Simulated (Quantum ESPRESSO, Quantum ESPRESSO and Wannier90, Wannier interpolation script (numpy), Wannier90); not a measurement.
# Pt: spin Hall conductivity from Wannier functions

Aim: the intrinsic spin Hall conductivity of Pt and its change with filling.

Calculated with Quantum ESPRESSO and Wannier90; PBE, plane waves, spinors with spin–orbit coupling; Wannier interpolation.

Most raw output is cut from this account.

## (1) Starting point

Symmetry: Fm-3m, No. 225, cubic system. Conventional cell: a = 3.922 Å, b = 3.922 Å, c = 3.922 Å, α = 90.00°, β = 90.00°, γ = 90.00°. Nearest to Pt lie 12 Pt at 2.77 Å.

Coordinates:

```cif
data_structure
_symmetry_space_group_name_H-M 'Fm-3m'
_symmetry_Int_Tables_number 225
_cell_length_a 3.9218
_cell_length_b 3.9218
_cell_length_c 3.9218
_cell_angle_alpha 90.000
_cell_angle_beta 90.000
_cell_angle_gamma 90.000
_cell_volume 60.32
loop_
_atom_site_label
_atom_site_type_symbol
_atom_site_symmetry_multiplicity
_atom_site_Wyckoff_symbol
_atom_site_fract_x
_atom_site_fract_y
_atom_site_fract_z
_atom_site_occupancy
Pt1 Pt 4 a 0.00000 0.00000 0.00000 1
```

The cell is taken from the Crystallography Open Database. 

## (2) Self-consistent run

Without spin–orbit coupling the spin Hall conductivity of a non-magnetic crystal vanishes, so the run uses two-component states. It also sets the energy scale for the windows of the Wannier step.

scf.in reads:

```
&control
  calculation = 'scf', prefix = 'w', outdir = './tmp', pseudo_dir = './pseudo'
/
&system
  ibrav = 0, nat = 1, ntyp = 1
  ecutwfc = 71
  occupations = 'smearing', smearing = 'fd', degauss = 0.003675
  nbnd = 29
  noncolin = .true., lspinorb = .true.
/
&electrons
  conv_thr = 1e-09, mixing_beta = 0.4, mixing_mode = 'plain', electron_maxstep = 100
/
CELL_PARAMETERS angstrom
 0.00000000 1.96090000 1.96090000
 1.96090000 0.00000000 1.96090000
 1.96090000 1.96090000 0.00000000
ATOMIC_SPECIES
 Pt 1.0 Pt.upf
ATOMIC_POSITIONS crystal
 Pt 0.00000000 0.00000000 0.00000000
K_POINTS automatic
 9 9 9 0 0 0
```

The run is started by

```
> OMP_NUM_THREADS=1 mpirun -n 4 pw.x -nk 4 -in scf.in > scf.out
```

Wall time 5.7 s (4 MPI ranks of Intel Xeon 6975P-C (Granite Rapids), shared host); 22 s of CPU time.

Read from the output:

```yaml
fermi_energy: 23.65 eV
```

The run, held to time reversal, converged; its Fermi energy lies at 23.65 eV on this program's zero.

## (3) States along a path

A path that lies mostly off the mesh serves as the test of the interpolation.

bands.in reads:

```
&control
  calculation = 'bands', prefix = 'w', outdir = './tmp', pseudo_dir = './pseudo', verbosity = 'low'
/
&system
  ibrav = 0, nat = 1, ntyp = 1
  ecutwfc = 71
  occupations = 'smearing', smearing = 'fd', degauss = 0.003675
  nbnd = 29
  noncolin = .true., lspinorb = .true.
/
&electrons
  conv_thr = 1e-09, mixing_beta = 0.4, mixing_mode = 'plain', electron_maxstep = 100, diago_full_acc = .true.
/
CELL_PARAMETERS angstrom
 0.00000000 1.96090000 1.96090000
 1.96090000 0.00000000 1.96090000
 1.96090000 1.96090000 0.00000000
ATOMIC_SPECIES
 Pt 1.0 Pt.upf
ATOMIC_POSITIONS crystal
 Pt 0.00000000 0.00000000 0.00000000
K_POINTS crystal_b
6
 0.00000000 0.00000000 0.00000000 10
 0.50000000 0.00000000 0.50000000 10
 0.62500000 0.25000000 0.62500000 10
 0.37500000 0.37500000 0.75000000 10
 0.00000000 0.00000000 0.00000000 10
 0.50000000 0.50000000 0.50000000 10
```

The run is started by

```
> OMP_NUM_THREADS=1 mpirun -n 4 pw.x -nk 4 -in bands.in > bands.out
```

Run time: 5.2 s. Hardware: 4 MPI ranks.

## (4) Non-self-consistent run

This interface needs every point of a uniform mesh, without symmetry, and many empty states for the outer window.

nscf.in reads:

```
&control
  calculation = 'nscf', prefix = 'w', outdir = './tmp', pseudo_dir = './pseudo', verbosity = 'low'
/
&system
  ibrav = 0, nat = 1, ntyp = 1
  ecutwfc = 71
  occupations = 'smearing', smearing = 'fd', degauss = 0.003675
  nbnd = 46
  noncolin = .true., lspinorb = .true.
  nosym = .true., noinv = .true.
/
&electrons
  conv_thr = 1e-09, mixing_beta = 0.4, mixing_mode = 'plain', electron_maxstep = 100, diago_full_acc = .true.
/
CELL_PARAMETERS angstrom
 0.00000000 1.96090000 1.96090000
 1.96090000 0.00000000 1.96090000
 1.96090000 1.96090000 0.00000000
ATOMIC_SPECIES
 Pt 1.0 Pt.upf
ATOMIC_POSITIONS crystal
 Pt 0.00000000 0.00000000 0.00000000
K_POINTS crystal
216
 0.0000000000 0.0000000000 0.0000000000 0.00462963
 0.0000000000 0.0000000000 0.1666666667 0.00462963
 0.0000000000 0.0000000000 0.3333333333 0.00462963
 ... (the rest of the uniform mesh)
```

The run is started by

```
> OMP_NUM_THREADS=1 mpirun -n 4 pw.x -nk 4 -in nscf.in > nscf.out
```

Wall time 34 s (4 MPI ranks); 2.2 min of CPU time.

## (5) The interface to Wannier90

Overlaps between neighbouring points give spreads and the position operator; the spin matrices serve the spin current.

pw2wan.in reads:

```
&inputpp
  outdir = './tmp', prefix = 'w', seedname = 'w'
  write_mmn = .true., write_amn = .true., write_spn = .true., spn_formatted = .true.
/
```

The run is started by

```
> OMP_NUM_THREADS=1 mpirun -n 4 pw2wannier90.x -in pw2wan.in > pw2wannier90.out
```

Wall time 11 s (4 MPI ranks).

## (6) Subspace and localisation

Wannier90 first disentangles the subspace, then fixes the gauge.

w.win reads:

```
num_wann = 18
num_bands = 38
exclude_bands = 1-8
dis_win_max = 64.78
dis_froz_max = 26.65
dis_num_iter = 200
dis_conv_tol = 1e-7
dis_mix_ratio = 0.8
num_iter = 200
conv_tol = 1e-6
conv_window = 4
num_print_cycles = 50
guiding_centres = true
spinors = true
spn_formatted = true
write_u_matrices = true
begin projections
f=0.000000,0.000000,0.000000:s;p;d
end projections
begin unit_cell_cart
ang
 0.00000000 1.96090000 1.96090000
 1.96090000 0.00000000 1.96090000
 1.96090000 1.96090000 0.00000000
end unit_cell_cart
begin atoms_frac
Pt 0.00000000 0.00000000 0.00000000
end atoms_frac
mp_grid = 6 6 6
begin kpoints
 0.0000000000 0.0000000000 0.0000000000
 0.0000000000 0.0000000000 0.1666666667
 0.0000000000 0.0000000000 0.3333333333
 ... (the rest of the uniform mesh)
end kpoints
```

The run is started by

```
> OMP_NUM_THREADS=1 mpirun -n 4 wannier90.x w > wannier90.out
```

Numbers from this step:

| Property | Result |
| --- | --- |
| gauge-invariant spread | 14.10 Å² |
| diagonal spread | 6.45e-4 Å² |
| off-diagonal spread | 8.805 Å² |
| total spread | 22.91 Å² |

## (7) Check of the interpolation

Before any sum the model is held against the path.

w.win reads:

```
(the same file with)
geninterp = true
```

The run is started by

```
> OMP_NUM_THREADS=1 postw90.x w > geninterp.out
```

Wannier model against the run's bands. Electronic bands along the path, in eV, zero at the Fermi level; # counts the bands kept:

```csv
point,#5,#6,#7,#8,#9,#10,#11,#12
Γ,-4.29,-4.29,-3.31,-3.31,-1.49,-1.49,-1.49,-1.49
halfway,-3.51,-3.51,-2.03,-2.03,-1.95,-1.95,-0.70,-0.70
X,-0.21,-0.21,0.11,0.11,1.07,1.07,1.48,1.48
halfway,-1.41,-1.41,-0.50,-0.50,0.50,0.50,3.87,3.87
U,-3.02,-3.02,-1.37,-1.37,-0.07,-0.07,5.70,5.70
halfway,-4.42,-4.42,-1.93,-1.93,0.04,0.04,5.84,5.84
K,-3.02,-3.02,-1.37,-1.37,-0.07,-0.07,5.70,5.70
halfway,-4.04,-4.04,-2.57,-2.57,-2.29,-2.29,0.15,0.15
Γ,-4.29,-4.29,-3.31,-3.31,-1.49,-1.49,-1.49,-1.49
halfway,-4.12,-4.12,-2.94,-2.94,-1.65,-1.65,-1.06,-1.06
L,-3.46,-3.46,-0.67,-0.67,-0.28,-0.28,0.37,0.37
```

The same for DFT:

```csv
point,#5,#6,#7,#8,#9,#10,#11,#12
Γ,-4.29,-4.29,-3.31,-3.31,-1.49,-1.49,-1.49,-1.49
X,-0.21,-0.21,0.11,0.11,1.07,1.07,1.48,1.48
U,-3.03,-3.03,-1.37,-1.37,-0.07,-0.07,5.60,5.60
K,-3.03,-3.03,-1.37,-1.37,-0.07,-0.07,5.60,5.60
Γ,-4.29,-4.29,-3.31,-3.31,-1.49,-1.49,-1.49,-1.49
L,-3.46,-3.46,-0.67,-0.67,-0.28,-0.28,0.37,0.37
```

Read from the output:

```yaml
miss_along_the_path_near_the_fermi_energy_r_m_s: 0.0053 eV
miss_along_the_path_near_the_fermi_energy_largest: 0.0237 eV
```

## (8) Interpolation on dense meshes

The spin Berry curvature peaks sharply where spin–orbit coupling splits states near the Fermi energy, so the sum is repeated on finer meshes, and a temperature smooths the occupation step.

A script takes Wannier90's subspace and gauge as they are, with no iterations of its own, and reads the exact spin matrices. Pairs of states closer than 0.02 eV are damped in the spin and orbital sums (the key broadening serves the optics alone). Meshes are rounded to multiples of the Wannier mesh, and the results are averaged over the point group, which imposes its zeros and equalities. 

berry.in reads:

```
seed = w
model = wannier90
reduce_mesh = true
fermi_energy = 23.64831
temperature = 300
threads = 4
electrons = 10
meshes = 42 42 42  90 90 90  138 138 138
outer_window = 13.17 64.78
frozen_window = 13.17 26.65
broadening = 0.2
```

The run is started by

```
> python berry.py berry.in
```

Counting electrons on the dense mesh moves the Fermi energy by +23 meV from the typed one; the mesh and smearing of the self-consistent run and the miss of the model all enter. All sums of the script use the moved value.

The model follows the run's bands within 1.5 eV of the Fermi energy to 5.3 meV r.m.s. and 24 meV at worst, inside the 50 and 400 meV that were set as limits.

On the meshes from coarse to fine the spin Hall component z:xy at 300 K reads 2164, 2163 and 2164 (hbar/e) S/cm. The last step changes it by under 1 %, so at the Fermi energy the sum has settled for this model.

T = 300 K, mesh [138, 138, 138]. Spin Hall conductivity, z:xy = x:yz = y:zx against shift of the Fermi energy, zero at the neutral filling:

```csv
shift of the Fermi energy (eV),"spin Hall conductivity, z:xy = x:yz = y:zx ((hbar/e) S/cm)"
-1.50,-425
-1.40,-232
-1.30,-109
-1.20,5.1
-1.10,126
-1.00,252
-0.90,360
-0.80,465
-0.65,660
-0.55,798
-0.45,938
-0.35,1113
-0.25,1405
-0.15,1779
-0.05,2083
0.00,2164
0.05,2188
0.15,2135
0.25,2018
0.35,1867
0.45,1698
0.55,1530
0.65,1371
0.80,1152
0.90,1009
1.00,884
1.10,799
1.20,733
1.30,677
1.40,629
1.50,588
```

## (9) Spin Hall conductivity by postw90

postw90 gives one component by its own formula, as a check of size and sign.

w.win reads:

```
(the same file with)
berry = true
berry_task = shc
shc_method = qiao
berry_kmesh = 30 30 30
shc_alpha = 1
shc_beta = 2
shc_gamma = 3
kubo_adpt_smr = false
kubo_smr_fixed_en_width = 0.1
fermi_energy_min = 22.6483
fermi_energy_max = 24.6483
fermi_energy_step = 0.1
```

The run is started by

```
> OMP_NUM_THREADS=1 mpirun -n 4 postw90.x w > shc.out
```

T = 0 K, mesh [30, 30, 30]. The spin Hall conductivity, z:xy by shift of the Fermi energy, zero at the Fermi energy typed for the model:

```csv
shift of the Fermi energy (eV),"spin Hall conductivity, z:xy ((hbar/e) S/cm)"
-1.000,224
-0.900,319
-0.800,401
-0.700,518
-0.600,692
-0.500,861
-0.400,972
-0.300,1065
-0.200,1520
-0.100,1840
0.000,2061
0.100,2051
0.200,2051
0.300,1949
0.400,1673
0.500,1463
0.600,1354
0.700,1271
0.800,1209
0.900,844
1.000,749
```

The scan is centred on the Fermi energy typed for the model. At zero temperature and on this coarse mesh it is a rough check: at zero shift it gives 2061, and the dense sum at 300 K gave 2164 for this component, at a Fermi energy moved by +23 meV. The two also damp close pairs of states differently (0.1 and 0.02 eV), which matters where spin–orbit splittings are that small.

## (10) By hand

The volume an atom is 15.08 Å³, and its cube root, d = 2.47 Å, serves as a length scale. One conductance quantum over that length gives (e²/h)/d = 3.874×10⁻⁵ S / 2.47×10⁻⁸ cm = 1568 S/cm. The computed 2164 (ħ/e) × S/cm is 1.38 of that. For a sample with a resistivity of 50 μΩ cm (σ = 2×10⁴ S/cm, a value assumed for the example) the spin Hall angle, θ = (2e/ħ) σ_s/σ, would be 2 × 2164/20000 = 22 %; authors who leave out the factor 2 quote half of that.

## (11) What came out

* spin Hall conductivity z:xy (spin:current,field) at 300 K: 2164 (hbar/e) S/cm
* Wannier functions: 18, miss along the path 5.3 meV r.m.s. near the Fermi energy

What this shows: The spin Hall conductivity z:xy is 2164 (hbar/e) S/cm, of the size found in the strongest spin Hall conductors. Within ±1.0 eV this spin Hall component is largest in size, about 2188, with the Fermi energy shifted by 0.05 eV; away from zero shift the mesh wasn't checked. Along the transition series the intrinsic spin Hall conductivity tends to be negative up to about seven s and d electrons an atom and positive beyond, following the sign of L·S. This crystal has 10, and its sign follows the trend. Only the intrinsic part is computed; wherever there are carriers, scattering adds side-jump and skew parts of either sign.

[Logs and program files are shortened in this print: banners, set-up blocks, solver, clock and traceback lines can be left out without a mark of their own.]

[Logs are printed without paths, hosts, clocks, repeated set-up lines and the standing remarks that a program may print on its own settings, such as how far it seeks lower states.]

[Hosts, paths, dates, database ids (printed as entryN), source tags and the programs' standing remarks are cut or masked in the printed files.]

[Where a cell is said to come from a database of computed structures, the database is the Materials Project.]

[Lattice constants of own cells that a recipe calls measured were typed without a cited source.]

[This study's Quantum ESPRESSO runs used version 7.5.]
